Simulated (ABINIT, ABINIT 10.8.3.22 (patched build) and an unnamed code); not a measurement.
## Do two plane-wave codes agree on BN (Qingsongite)?

Wanted: a cross-check of GW on BN (Qingsongite) between programs and kinds of potentials.

Method: LDA and many-body steps on it, plane waves, in ABINIT 10.8.3.22 (patched build) and the unnamed code.

### Step 1. The starting structure

Symmetry: F-43m, No. 216, cubic system. The conventional cell has a = 3.615 Å, b = 3.615 Å, c = 3.615 Å, α = 90.00°, β = 90.00°, γ = 90.00°. Nearest to B lie 4 N at 1.57 Å. Nearest to N lie 4 B at 1.57 Å. Farther neighbours and most contacts between anions are not listed.

The cell and positions come from the Crystallography Open Database and are kept as given unless a step says otherwise.

### Step 2. Empty states on the mesh, 6×6×6 mesh, 85 bands

This step: ABINIT 10.8.3.22 (patched build); DFT, LDA, plane waves, norm-conserving pseudopotentials.

The sums over transitions need many empty states on a uniform mesh; this step solves for them.

Contents of run.abi:

```
acell 3*1.0 Angstrom
rprim 
  -0.000000000000 1.807500000000 1.807500000000
  1.807500000000 0.000000000000 1.807500000000
  1.807500000000 1.807500000000 -0.000000000000
ntypat 2
znucl 5 7
natom 2
typat 1 2
xred 
  0.000000000000 0.000000000000 0.000000000000
  0.250000000000 0.250000000000 0.250000000000
pp_dirpath "pseudos"
pseudos "B.upf, N.upf"
ecut 36
ngkpt 6 6 6
nshiftk 1
shiftk 0 0 0
kptopt 1
chksymbreak 0
iscf -2
irdden 1
istwfk *1
nband 85
nbdbuf 6
tolwfr 1e-09
nstep 60
prtvol 0
indata_prefix "in"
outdata_prefix "out"
tmpdata_prefix "tmp"
```

Started as:

```
abinit run.abi > log
```

Numbers of over 12 decimals in the logs are rounded to 6 here.

What it wrote:

```text
.Version 10.8.3.22 of ABINIT. v10.8.2 released Aug 2026.

 Symmetries : space group F-4 3 m (#216); Bravais cF (face-center cubic)
[... echo of the input left out ...]
== DATASET  1 ==================================================================
-   mpi_nproc: 1, omp_nthreads: -1 (-1 if OMP is not activated)

--- !DatasetInfo
iteration_state: {dtset: 1, }
dimensions: {natom: 2, nkpt: 16, mband: 85, nsppol: 1, nspinor: 1, nspden: 1, mpw: 869, }
cutoff_energies: {ecut:  36.0, pawecutdg:  -1.0, }
[...]
6.42322    6.42322    6.42322    6.57062    6.90154    6.90154    6.90154    7.35821
   7.35821    7.39067    7.39067    7.39067    7.41187    7.41187    7.41187    7.50867
   7.50867    7.50867    7.61745    7.61761    7.62209
 prteigrs : prtvol=0 or 1, do not print more k-points.

== END DATASET(S) ==============================================================
================================================================================

 -outvars: echo values of variables after computation  --------
            nband          85
             nkpt          16
          spgroup         216
 [... the other variables as echoed above ...]

 Calculation completed.
```

Wall time 24 s (1 MPI rank of Arm Neoverse V1, shared host); peak memory 0.07 GiB.

Numbers from this step:

```
gap                                                           : 4.420 eV
k of the valence top                                          : 0, 0, 0
k of the conduction bottom                                    : 0.5, 0.5, 0
least direct gap                                              : 8.748 eV
k points computed                                             : 16
lowest point of the top converged band, above the valence top : 178.8490 eV
```

On this mesh the gap is 4.420 eV.

The density comes from a self-consistent run that is not shown.

### Step 3. Screening, 6×6×6 mesh, 34 bands, screening to 141.5 eV

The RPA dielectric matrix is built and inverted for each q.

This step: RPA screening on LDA, plane waves, norm-conserving pseudopotentials.

Edit run.abi of step 2 so:

```diff
@@ -20,10 +20,11 @@
 chksymbreak 0
-iscf -2
-irdden 1
 istwfk *1
-nband 85
-nbdbuf 6
-tolwfr 1e-09
-nstep 60
-prtvol 0
+occopt 1
+irdwfk 1
+optdriver 3
+nband 34
+ecuteps 5.2
+inclvkb 2
+awtr 1
+symchi 1
 indata_prefix "in"
```

Started as:

```
abinit run.abi > log
```

What it wrote:

```text
.Version 10.8.3.22 of ABINIT. v10.8.2 released Aug 2026.

 Symmetries : space group F-4 3 m (#216); Bravais cF (face-center cubic)
[... echo of the input left out ...]
== DATASET  1 ==================================================================
-   mpi_nproc: 1, omp_nthreads: -1 (-1 if OMP is not activated)

--- !DatasetInfo
iteration_state: {dtset: 1, }
dimensions: {natom: 2, nkpt: 16, mband: 34, nsppol: 1, nspinor: 1, nspden: 1, mpw: 869, }
cutoff_energies: {ecut:  36.0, pawecutdg:  -1.0, }
electrons: {nelect:   8.00000000E+00, charge:   0.00000000E+00, occopt:   1.00000000E+00, tsmear:   1.00000000E-02, }

 SCREENING: Calculation of the susceptibility and dielectric matrices

 Based on a program developped by R.W. Godby, V. Olevano, G. Onida, and L. Reining.
 Incorporated in ABINIT by V. Olevano, G.-M. Rignanese, and M. Torrent.
.Using double precision arithmetic ; gwpc =  8

[... cell and pseudopotentials left out ...]
--------------------------------------------------------------------------------

 ==== K-mesh for the wavefunctions ====
 Number of points in the irreducible wedge :    16
[... list of points left out ...]
 Together with 24 symmetry operations and time-reversal symmetry
 yields   216 points in the full Brillouin Zone.

 ==== Q-mesh for the screening function ====
 Number of points in the irreducible wedge :    16
[... list of points left out ...]
 Together with 24 symmetry operations and time-reversal symmetry
 yields   216 points in the full Brillouin Zone.

 setmesh: FFT mesh size selected  =    18x   18x   18
          total number of points  =         5832

 vcoul_init : cutoff-mode = AUXILIARY_FUNCTION
 q-points for optical limit:   1
     1)      0.000010    0.000020    0.000030

- screening: taking advantage of time-reversal symmetry
- Maximum band index for partially occupied states nbvw = 4
- Remaining bands to be divided among processors   nbcw = 30
- Number of bands treated by each node ~30

 Number of electrons calculated from density =    8.0000; Expected =    8.0000
 average of density, n =  0.100376
 r_s =    1.3348
 omega_plasma =   30.5612 [eV]

 calculating chi0 at frequencies [eV] :
  1    0.000000E+00    0.000000E+00
  2    0.000000E+00    3.056116E+01

--------------------------------------------------------------------------------
  q-point number  1        q = ( 0.000000, 0.000000, 0.000000) [r.l.u.]
--------------------------------------------------------------------------------
[... chi0 elements left out ...]
 For q-point:  0.000010 0.000020 0.000030
  dielectric constant =   4.4430
  dielectric constant without local fields =   4.7882

  Average fulfillment of the sum rule on Im[epsilon] for q-point    1 :     69.95  [%]
[... wings left out ...]
  q-point number  2        q = ( 0.166667, 0.000000, 0.000000) [r.l.u.]
--------------------------------------------------------------------------------
[... chi0 elements left out ...]
  Average fulfillment of the sum rule on Im[epsilon] for q-point    2 :     90.67  [%]

 [... 14 further q-points ...]
```

Run time: 14 s. Hardware: 1 MPI rank; peak memory 0.11 GiB.

This step gave:

- ε∞ with local fields, on this mesh, along the program's q direction: 4.443
- the same without local fields: 4.788
- plasma frequency: 30.56 eV
- plane waves in the screening matrix: 59

Local fields lower ε∞ by 7 %. On a Γ-centred mesh this coarse the value itself is usually too large, while a short band sum pulls it down.

### Step 4. ABINIT, norm-conserving, Godby-Needs plasmon pole

The self-energy is evaluated for the states that the input lists, and the levels follow from it, in one-shot runs by the linearised quasiparticle equation.

This step: G0W0 on LDA, plane waves, norm-conserving pseudopotentials.

Edit run.abi of step 3 so:

```diff
@@ -23,8 +23,17 @@
 irdwfk 1
-optdriver 3
+optdriver 4
 nband 34
+gwcalctyp 0
+ecutsigx 36
+symsigma 1
+nkptgw 2
+kptgw 
+  0.0000000000 0.0000000000 0.0000000000
+  0.5000000000 0.5000000000 0.0000000000
+bdgw 
+  2 7
+  3 6
 ecuteps 5.2
-inclvkb 2
-awtr 1
-symchi 1
+irdscr 1
+ppmodel 1
 indata_prefix "in"
```

Started as:

```
abinit run.abi > log
```

What it wrote:

```text
.Version 10.8.3.22 of ABINIT. v10.8.2 released Aug 2026.

 Symmetries : space group F-4 3 m (#216); Bravais cF (face-center cubic)
[... echo of the input left out ...]
== DATASET  1 ==================================================================
-   mpi_nproc: 1, omp_nthreads: -1 (-1 if OMP is not activated)

--- !DatasetInfo
iteration_state: {dtset: 1, }
dimensions: {natom: 2, nkpt: 16, mband: 34, nsppol: 1, nspinor: 1, nspden: 1, mpw: 869, }
cutoff_energies: {ecut:  36.0, pawecutdg:  -1.0, }
electrons: {nelect:   8.00000000E+00, charge:   0.00000000E+00, occopt:   1.00000000E+00, tsmear:   1.00000000E-02, }

 SIGMA: Calculation of the GW corrections

 Based on a program developped by R.W. Godby, V. Olevano, G. Onida, and L. Reining.
 Incorporated in ABINIT by V. Olevano, G.-M. Rignanese, and M. Torrent.
.Using double precision arithmetic ; gwpc =  8

[... cell and pseudopotentials left out ...]
--------------------------------------------------------------------------------

 ==== K-mesh for the wavefunctions ====
 Number of points in the irreducible wedge :    16
[... list of points left out ...]
 Together with 24 symmetry operations and time-reversal symmetry
 yields   216 points in the full Brillouin Zone.

 ==== Q-mesh for screening function ====
 Number of points in the irreducible wedge :    16
[... list of points left out ...]
 Together with 24 symmetry operations and time-reversal symmetry
 yields   216 points in the full Brillouin Zone.

 vcoul_init : cutoff-mode = AUXILIARY_FUNCTION
 q-points for optical limit:   1
     1)      0.000010    0.000020    0.000030
 setmesh: FFT mesh size selected  =    25x   25x   25
          total number of points  =        15625

 Number of electrons calculated from density =    8.0000; Expected =    8.0000
 average of density, n =  0.100376
 r_s =    1.3348
 omega_plasma =   30.5612 [eV]

 === KS Band Gaps ===
  >>>> For spin  1
   Minimum direct gap =   8.7475 [eV], located at k-point      :   0.0000  0.0000  0.0000
   Fundamental gap    =   4.4200 [eV], Top of valence bands at :   0.0000  0.0000  0.0000
                                       Bottom of conduction at :   0.5000  0.5000  0.0000
 SIGMA fundamental parameters:
 PLASMON POLE MODEL  1
 number of plane-waves for SigmaX                  869
 number of plane-waves for SigmaC and W             59
 number of plane-waves for wavefunctions           869
 number of bands                                    34
 number of independent spin polarizations            1
 number of spinorial components                      1
 number of k-points in IBZ                          16
 number of q-points in IBZ                          16
 number of symmetry operations                      24
 number of k-points in BZ                          216
 number of q-points in BZ                          216
 number of frequencies for dSigma/dE                 9
 frequency step for dSigma/dE [eV]                0.25
 number of omega for Sigma on real axis              0
 max omega for Sigma on real axis  [eV]           0.00
 zcut for avoiding poles [eV]                     0.10

 EPSILON^-1 parameters (SCR file):
 dimension of the eps^-1 matrix on file             59
 dimension of the eps^-1 matrix used                59
 number of plane-waves for wavefunctions           869
 number of bands                                    34
 number of q-points in IBZ                          16
 number of frequencies                               2
 number of real frequencies                          1
 number of imag frequencies                          1

 matrix elements of self-energy operator (all in [eV])

 Perturbative Calculation

--- !SelfEnergy_ee
iteration_state: {dtset: 1, }
kpoint     : [   0.000,    0.000,    0.000, ]
spin       : 1
KS_gap     :    8.748
QP_gap     :   10.879
Delta_QP_KS:    2.132
data: !SigmaeeData |
     Band     E0 <VxcDFT>   SigX SigC(E0)      Z dSigC/dE  Sig(E)    E-E0       E
        2   8.006 -18.334 -22.055   2.904   0.829  -0.207 -19.011  -0.677   7.329
        3   8.006 -18.334 -22.055   2.904   0.829  -0.207 -19.011  -0.677   7.329
        4   8.006 -18.334 -22.055   2.904   0.829  -0.207 -19.011  -0.677   7.329
        5  16.753 -13.840  -7.141  -4.973   0.843  -0.186 -12.385   1.455  18.209
        6  16.753 -13.840  -7.141  -4.973   0.843  -0.186 -12.385   1.455  18.209
        7  16.753 -13.840  -7.141  -4.973   0.843  -0.186 -12.385   1.455  18.209

--- !SelfEnergy_ee
iteration_state: {dtset: 1, }
kpoint     : [   0.500,    0.500,    0.000, ]
spin       : 1
KS_gap     :    9.351
QP_gap     :   11.476
Delta_QP_KS:    2.126
data: !SigmaeeData |
     Band     E0 <VxcDFT>   SigX SigC(E0)      Z dSigC/dE  Sig(E)    E-E0       E
        3   3.075 -16.416 -21.623   3.829   0.818  -0.222 -17.543  -1.127   1.948
        4   3.075 -16.416 -21.623   3.829   0.818  -0.222 -17.543  -1.127   1.948
        5  12.426 -12.866  -7.423  -4.274   0.854  -0.171 -11.867   0.999  13.425
        6  17.261 -12.887  -6.730  -4.842   0.851  -0.175 -11.768   1.119  18.379

== END DATASET(S) ==============================================================
================================================================================

 -outvars: echo values of variables after computation  --------
           etotal      0.0000000000E+00
            nband          34
             nkpt          16
          spgroup         216
 [... the other variables as echoed above ...]

 Calculation completed.
```

It took 3.3 s on 1 MPI rank; peak memory 0.11 GiB.

Numbers from this step:

* G0W0 gap on the points computed: 6.096 eV
* starting gap on the mesh: 4.420 eV
* k of the valence top: 0, 0, 0
* k of the conduction bottom: 0.5, 0.5, 0
* Z at the valence top: 0.829
* Z at the conduction bottom: 0.854
* least direct G0W0 gap on the computed points: 10.88 eV

The gap on the mesh goes from 4.42 eV to 6.10 eV, a correction of +1.68 eV.

### Step 5. Screening, 6×6×6 mesh, 34 bands, screening to 141.5 eV

This step: RPA screening on LDA, plane waves, norm-conserving pseudopotentials.

Edit run.abi of step 4 so:

```diff
@@ -23,17 +23,14 @@
 irdwfk 1
-optdriver 4
+optdriver 3
 nband 34
-gwcalctyp 0
-ecutsigx 36
-symsigma 1
-nkptgw 2
-kptgw 
-  0.0000000000 0.0000000000 0.0000000000
-  0.5000000000 0.5000000000 0.0000000000
-bdgw 
-  2 7
-  3 6
 ecuteps 5.2
-irdscr 1
-ppmodel 1
+inclvkb 2
+awtr 1
+symchi 1
+gwcalctyp 2
+nfreqre 16
+freqremax 40 eV
+nfreqim 8
+spmeth 1
+nomegasf 120
 indata_prefix "in"
```

Started as:

```
abinit run.abi > log
```

What it wrote:

```text
.Version 10.8.3.22 of ABINIT. v10.8.2 released Aug 2026.

 Symmetries : space group F-4 3 m (#216); Bravais cF (face-center cubic)
[... echo of the input left out ...]
== DATASET  1 ==================================================================
-   mpi_nproc: 1, omp_nthreads: -1 (-1 if OMP is not activated)

--- !DatasetInfo
iteration_state: {dtset: 1, }
dimensions: {natom: 2, nkpt: 16, mband: 34, nsppol: 1, nspinor: 1, nspden: 1, mpw: 869, }
cutoff_energies: {ecut:  36.0, pawecutdg:  -1.0, }
electrons: {nelect:   8.00000000E+00, charge:   0.00000000E+00, occopt:   1.00000000E+00, tsmear:   1.00000000E-02, }

 SCREENING: Calculation of the susceptibility and dielectric matrices

 Based on a program developped by R.W. Godby, V. Olevano, G. Onida, and L. Reining.
 Incorporated in ABINIT by V. Olevano, G.-M. Rignanese, and M. Torrent.
.Using double precision arithmetic ; gwpc =  8

[... cell and pseudopotentials left out ...]
--------------------------------------------------------------------------------

 ==== K-mesh for the wavefunctions ====
 Number of points in the irreducible wedge :    16
[... list of points left out ...]
 Together with 24 symmetry operations and time-reversal symmetry
 yields   216 points in the full Brillouin Zone.

 ==== Q-mesh for the screening function ====
 Number of points in the irreducible wedge :    16
[... list of points left out ...]
 Together with 24 symmetry operations and time-reversal symmetry
 yields   216 points in the full Brillouin Zone.

 setmesh: FFT mesh size selected  =    18x   18x   18
          total number of points  =         5832

 vcoul_init : cutoff-mode = AUXILIARY_FUNCTION
 q-points for optical limit:   1
     1)      0.000010    0.000020    0.000030

- screening: taking advantage of time-reversal symmetry
- Maximum band index for partially occupied states nbvw = 4
- Remaining bands to be divided among processors   nbcw = 30
- Number of bands treated by each node ~30

 Number of electrons calculated from density =    8.0000; Expected =    8.0000
 average of density, n =  0.100376
 r_s =    1.3348
 omega_plasma =   30.5612 [eV]

 calculating chi0 at frequencies [eV] :
  1    0.000000E+00    0.000000E+00
  2    2.666667E+00    0.000000E+00
  3    5.333333E+00    0.000000E+00
[...]
23    0.000000E+00    7.783396E+01
 24    0.000000E+00    1.095911E+02

--------------------------------------------------------------------------------
  q-point number  1        q = ( 0.000000, 0.000000, 0.000000) [r.l.u.]
--------------------------------------------------------------------------------
[... chi0 elements left out ...]
  [... further frequencies ...]

 No. of calculated frequencies >  15, stop printing
 For q-point:  0.000010 0.000020 0.000030
  dielectric constant =   4.4500
  dielectric constant without local fields =   4.7963

  Average fulfillment of the sum rule on Im[epsilon] for q-point    1 :     69.95  [%]
[... wings left out ...]
  q-point number  2        q = ( 0.166667, 0.000000, 0.000000) [r.l.u.]
--------------------------------------------------------------------------------
[... chi0 elements left out ...]
  [... further frequencies ...]

 No. of calculated frequencies >  15, stop printing
  Average fulfillment of the sum rule on Im[epsilon] for q-point    2 :     90.67  [%]

 [... 14 further q-points ...]
```

The job ended after 18 s (1 MPI rank; peak memory 0.12 GiB).

Numbers from this step:

* ε∞ with local fields, on this mesh, along the program's q direction: 4.45
* the same without local fields: 4.796
* plasma frequency: 30.56 eV
* plane waves in the screening matrix: 59

(Continued in part 2 of 2.)

[Paths, hosts, dates, memory and timing lines, banners, echoed tables and standing remarks are left out of the program output.]

[Logs are printed without paths, hosts, clocks, repeated set-up lines and the standing remarks that a program may print on its own settings, such as how far it seeks lower states.]

[Runs of the session that timed out or met a known fault of the program may be left out.]

[Hosts, paths, dates, database ids (printed as entryN), source tags and the programs' standing remarks are cut or masked in the printed files.]

[G0W0 gaps are taken among the corrected bands and points alone; a level outside them can change the order at an edge.]

[Where the unnamed code stands beside ABINIT at settings called matched, ABINIT's density can come from a denser mesh and the files from another edition; pairs whose starting gaps differed by over 0.03 eV were left out, so agreement reads better than it is.]
